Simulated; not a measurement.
# The self-interstitial N_i (6-fold void) in Al3GaN4 (Pm) at charge −2, part 2 of 2

One charge state (−2) of a self-interstitial in Al3GaN4 (Pm), run in a cell of 96 host atoms with 1 N put in.

Plane-wave PAW DFT, PBEsol; relaxation and single points of a defect supercell at fixed charge in a uniform background.

So far: Starting point; Relaxation, PBEsol.

### Step 3. Single point

Level of this step: plane-wave PAW DFT, PBEsol; single point of a charged defect supercell on the structure relaxed with PBEsol.

Defect states can disperse in a cell of this size, so the energy is taken again at a 2×2×2 shifted mesh, on the relaxed structure. This run also reports how far each state near the gap is spread, and the spin density at the nuclei.

The sampling is now a 2×2×2 shifted mesh.

Input file qm2_M1.point/input.yaml:

```yaml
crystal:
  checkpoint: "../qm2_M1.relax.run"
  host: checkpoint
total_charge: -2
basis:
  ecutwfc: 420
  xc_grid: 2
hamiltonian:
  xc: pbesol
kpoints:
  mp_grid: { grid: [2, 2, 2], shift: [0.5, 0.5, 0.5] }
magnetization:
  spin_polarized: true
  initial_magnetization: 1
  spin_locking: { lock_magnetization: hard }
scf:
  occupations: { method: fermi_dirac, width: 0.01 }
  max_iter: 100
output:
  forces: true
  eigenvalues: true
  charged_corrections:
    epsilon: [4.99, 4.79, 4.8]
    static_epsilon: [9.98, 8.63, 8.67]
    defect_position: [0.408744, 0.288057, 0.022429]
  eigenstates: { localisation: true }
  populations: true
  efg: {}
checkpoint:
  read: "../qm2_M1.relax.run"
  write: "../qm2_M1.point.run"
  compress: false
  write_wavefunctions: false
  write_every: 100000
```

The run is started by

```bash
dft run input.yaml --threads 4 --pin off --max-ram 14131MiB --backend cpu --events-out ev --progress --plain --runs-dir out
```

Numbers of over 12 decimals in the logs are rounded to 6 here.

The program printed:

```text
[...]
crystal.checkpoint: the structure is that of <dir>, a `relax` run, at its step 12: its result, under pbesol at a charge of -2 e; 97 atoms read, 0 with a starting moment; crystal.structure_sha256 for this input is
[...]
Crystal: 97 atoms, lattice volume = 1026.364 Å³
Basis set: ecut = 420 eV, 20007 PW (Γ), exchange–correlation on 144×128×150 points (8 copies of the dense FFT grid, shifted against one another)
Bands: 353, of which v1, the nominal top of the filled ones, is band 256 counted from 1 (255 counted from 0)
Symmetry: 1 space group operations
[...]
k-points: 4 of 8 (time reversal used)
[...]
Stability of the state it starts from, as read at its close in the collinear treatment: not read negative (Ritz values of 1 − χ₀K, real part plus size of imaginary part, from 1.1 to 1.3, by its mixing steps under no symmetry); [...]
Starting moments: Σ|m| = 1 μB on 97 of 97 sites; this step starts from the density that it was given
[...]
iter 1 solved again at ethr=5.13e-8 eV; its pass at ethr=3.10e-3 eV (dr2=2.62e-4 eV) is discarded
[...]
SCF iter   5: F=-82440.684140 eV  HF=-82440.684141 eV  |F-HF|=6.51e-8  |Δ(HF+E_count)|=   2.63e-8  Δρ=1.55e-6 (↑1.37e-6 ↓1.55e-6)  dr2=8.63e-8  dr2_m=1.13e-9  M=1.000 μB ∫|m|=1.094 μB  ethr=1.96e-11  ⟨swp⟩=6.1  Hψ=8841  notcnv=0
SCF 1 converged in 5 iterations: F = -82440.684140 eV  dr2 = 8.63e-8
[...]
SCF converged after 5 iterations
Magnetization: 1.0000 μB (256.0000 up, 255.0000 down)
Absolute magnetization: 1.0962 μB (∫|ρ↑−ρ↓|, with the PAW one-centre terms)
[...]
Per-site moments (μB) at R_I (Å): [(-0.000301281, 0.801916), (-5.646280212933314e-6, 0.770375), (0.000668457, 0.782374), [... 94 left out ...]
Free energy (F): -82440.684140 eV
[...]
Internal energy: -82440.684140 eV  (E = F + TS)
E sigma→0 (E₀):  -82440.684140 eV
Fermi energy:    9.897175 (↑ 10.697539, ↓ 9.855315) eV
[...]
--- Forces (eV/Å), atoms counted from 1 ---
  atom   1  Al    -0.00868318    -0.00182933    -0.00090758
  atom   2  Al    -0.00184161     0.00387227     0.00646858
  [... 12 atoms left out ...]
  atom  15  N     -0.00139018    -0.01382758    -0.00717234
  [... 8 atoms left out ...]
  atom  24  N     -0.00453801    -0.00212587    -0.01075444
  [... 3 atoms left out ...]
  atom  28  Ga     0.00918959     0.00810683     0.00177428
  [... 2 atoms left out ...]
  atom  31  N      0.00198353    -0.00769305    -0.00165081
  [... 22 atoms left out ...]
  atom  54  N     -0.00677961     0.00708151    -0.00401628
  [... 3 atoms left out ...]
  atom  58  Al     0.00206450    -0.00087449     0.00213576
  [... 8 atoms left out ...]
  atom  67  Al     0.00451642    -0.00092170     0.00065477
  [... 6 atoms left out ...]
  atom  74  Al    -0.00488485    -0.00048134    -0.00012642
  [... 22 atoms left out ...]
  atom  97  N      0.00563958     0.00441383     0.01154992
  max |Σ_I F_I| component: 7.19e-5 eV/Å
--- PAW observables at the nuclei: V_zz in 10²¹ V/m², potentials from the cell's mean, atoms counted from 1 ---
  atom   1  Al V_zz =    +2.318907   η = 0.7470   by run symmetry: allowed
            electrostatic potential = -1231.811461 V   contact ρ = 10039.079923 e/Å³   contact ρ_s (e/Å³): all electrons -0.065673, valence -0.065349
  [... 26 lines on atoms farther from the defect left out ...]
  atom  15  N  V_zz =    +2.804994   η = 0.2924   by run symmetry: allowed
[...]
atom  24  N  V_zz =    -1.225826   η = 0.8539   by run symmetry: allowed
[...]
atom  28  Ga V_zz =    -4.509541   η = 0.3691   by run symmetry: allowed
[...]
atom  31  N  V_zz =    -2.233715   η = 0.6272   by run symmetry: allowed
[...]
atom  54  N  V_zz =    -1.050250   η = 0.9386   by run symmetry: allowed
[...]
atom  58  Al V_zz =    -4.058450   η = 0.3746   by run symmetry: allowed
[...]
atom  67  Al V_zz =    -4.549391   η = 0.2982   by run symmetry: allowed
[...]
atom  74  Al V_zz =    +0.880680   η = 0.1887   by run symmetry: allowed
[...]
atom  97  N  V_zz =    +8.998442   η = 0.3762   by run symmetry: allowed
[...]
F Makov-Payne    = n/a  (the rows are of the electrons' constant alone; dft place-levels tells what screens the charge)
[...]
--- Band table (eV; the first three rows and the last of 8) ---
[...]
[... further k-points left out ...]
--- Löwdin populations: 97 sites ---
  site symbol       q [e]    m [muB]
     0     Al      1.9523    -0.0033
     1     Al      1.9231    -0.0000
  [... 12 atoms left out ...]
    14      N      5.8444     0.0159
  [... 8 atoms left out ...]
    23      N      5.9158     0.0194
  [... 3 atoms left out ...]
    27     Ga     12.3001    -0.0036
  [... 2 atoms left out ...]
    30      N      5.8311     0.0801
  [... 22 atoms left out ...]
    53      N      5.9210     0.2248
  [... 3 atoms left out ...]
    57     Al      1.9377    -0.0100
  [... 8 atoms left out ...]
    66     Al      1.9469    -0.0101
  [... 6 atoms left out ...]
    73     Al      1.9330    -0.0065
  [... 22 atoms left out ...]
    96      N      5.8703     0.6007
  spilling = 0.005725 (of n_electrons = 511.000000)
```

Wall time 2.2 min (4 threads of Intel Xeon Platinum 8488C (Sapphire Rapids), shared host); peak memory 6.9 GiB.

Under PBEsol at a 2×2×2 shifted mesh the largest force component on this structure is 0.01 eV/Å.

From eigenstates.tsv, first k-point; energies on the run's zero. The participation number counts the atoms that a state is spread over, of 97; bands count from 0.

```
spin  band  energy (eV)  occupation  participation  largest share on  share
down   249        7.500        1.00           39.0               N15   0.07
down   250        7.552        1.00           23.0               N24   0.17
down   251        7.708        1.00           36.5               N15   0.08
down   252        7.761        1.00           21.7               N15   0.15
down   253        9.119        1.00            5.8               N97   0.37
down   254        9.310        1.00            5.1               N97   0.40
down   255       10.408        0.00            3.9               N97   0.46
down   256       12.004        0.00           83.5               N87   0.02
down   257       12.450        0.00           81.8              Al34   0.03
down   258       12.733        0.00           81.8              Ga12   0.03
down   259       12.872        0.00           90.7              Ga12   0.02
  up   250        7.538        1.00           22.5               N24   0.17
  up   251        7.692        1.00           37.8               N15   0.08
  up   252        7.749        1.00           21.0               N15   0.15
  up   253        8.924        1.00            6.2               N97   0.35
  up   254        9.105        1.00            5.4               N97   0.38
  up   255        9.392        1.00            4.1               N97   0.43
  up   256       11.998        0.00           83.6               N87   0.02
  up   257       12.445        0.00           82.1              Al34   0.02
  up   258       12.728        0.00           82.1              Ga12   0.03
  up   259       12.867        0.00           91.2              Ga12   0.02
  up   260       12.944        0.00           79.6              Al50   0.02
```

Under PBEsol at the first k-point of a 2×2×2 shifted mesh, the highest filled state is spin up, spread over 4 of 97 atoms, and the lowest empty one, 1.02 eV above it, is spin down, spread over 4 of 97 atoms.

Löwdin populations of the atoms near the centre, and their excess over far atoms of the same element, which can also hold differences between inequivalent host sites (the log counts sites from 0):

```
atom  distance from the centre (Å)  electrons  excess
 N97                          0.26      5.870  -0.081
 Al1                          1.79      1.952   0.024
Al58                          1.81      1.938   0.010
Al67                          1.83      1.947   0.019
 N15                          2.19      5.844  -0.106
 N54                          2.20      5.921  -0.030
Al74                          2.20      1.933   0.005
 N24                          2.21      5.916  -0.035
```

The largest moments in the atoms' spheres: N97 0.42, N54 0.17, N31 0.07, N24 0.02, N56 0.01, N15 0.01 μB.

Contact couplings A = (2/3) μ0 ge μB gN μN ρs / (2S h), for each element's most abundant magnetic isotope:

```
atom  isotope  distance from the centre (Å)  contact spin density (e/Å³)  A (MHz)
Ga44     69Ga                          4.41                         1.03    164.3
 N54      14N                          2.20                        0.943     45.1
 N31      14N                          2.53                        0.655     31.4
Ga20     69Ga                          3.95                        0.136     21.7
Al58     27Al                          1.81                      -0.0839    -14.5
Al49     27Al                          3.76                       0.0828     14.3
Al67     27Al                          1.83                      -0.0804    -13.9
 Al1     27Al                          1.79                      -0.0657    -11.3
Al74     27Al                          2.20                      -0.0593    -10.2
 N97      14N                          0.26                        0.211     10.1
```

From the caveats of place-levels on the PBEsol run of this state at a 2×2×2 shifted mesh, each cut to its opening words:

- charge −2 (1 μB): it parts from the run at its places by a charge that spreads by about 1.6 Å along one vector (1.6 Å or more is wide), by its potential at epsilon [4.99, 4.79, [...]
- charge −2 (1 μB): its displacements don't fall off away from the defect: farther atoms stand 0.035 Å off the host's places
- charge −2 (1 μB): flagged: stability check not made

### Step 4. Outcome

```yaml
charge: −2
total_moment: 1.00 μB, locked in the input
energy_gained_in_the_first_finished_relaxation_of_this_state_as_set_up: 6.49 eV, from the start as set up
largest_displacement_from_the_places_given_at_the_start: 0.35 Å
neighbours_of_n97: Al 1.82, Al 1.83, Al 1.94, Al 2.04, N 2.26, N 2.32, N 2.33 Å
highest_filled_state_at_the_first_k_point: spin up, spread over 4 of 97 atoms
lowest_empty_state_at_the_first_k_point: 1.02 eV above it, spin down, spread over 4 of 97 atoms
largest_moment_in_an_atom_s_sphere: 0.42 μB on N97
largest_contact_hyperfine_coupling: 164 MHz (69Ga, Ga44)
```

What this shows: At charge −2 the cell relaxes by 6.49 eV from its start (a figure that depends in part on that start) in its first finished relaxation; after the last one (PBEsol) atoms stand up to 0.35 Å from the places given at the start; at the first k-point the highest filled state is spread over 4 of 97 atoms and the lowest empty one lies 1.02 eV above it. place-levels (PBEsol) holds charge −2 at 1 μB, and puts (−1/−2) at 4.81 eV (no change of the lowest state) and (−2/−3) at 2.91 eV (no change of the lowest state) above the valence top, with a gap of 3.48 eV. The energy fell by 6.491 eV from the randomly displaced start; against the sites as typed, N24 ends farthest off, by 0.35 Å, once the mean shift is taken out. Against a neutral run at the same places, place-levels reads the difference in charge as narrow (1.63 Å where it is widest against the cell, wide from 1.63 Å); the carrier so read can be that of either run. Keep in mind: PBEsol makes the gap too small and tends to spread out bound carriers.

[Logs are printed without paths, hosts, clocks, repeated set-up lines and the standing remarks that a program may print on its own settings, such as how far it seeks lower states.]

[Hosts, paths, dates, database ids (printed as entryN), source tags and the programs' standing remarks are cut or masked in the printed files.]

[A defect's name tells the site on which it was built; relaxed atoms can leave that site.]

[For some hosts the program warned that the k-mesh of the response run may be too coarse for force constants and the static dielectric constant; such warnings are not shown here.]
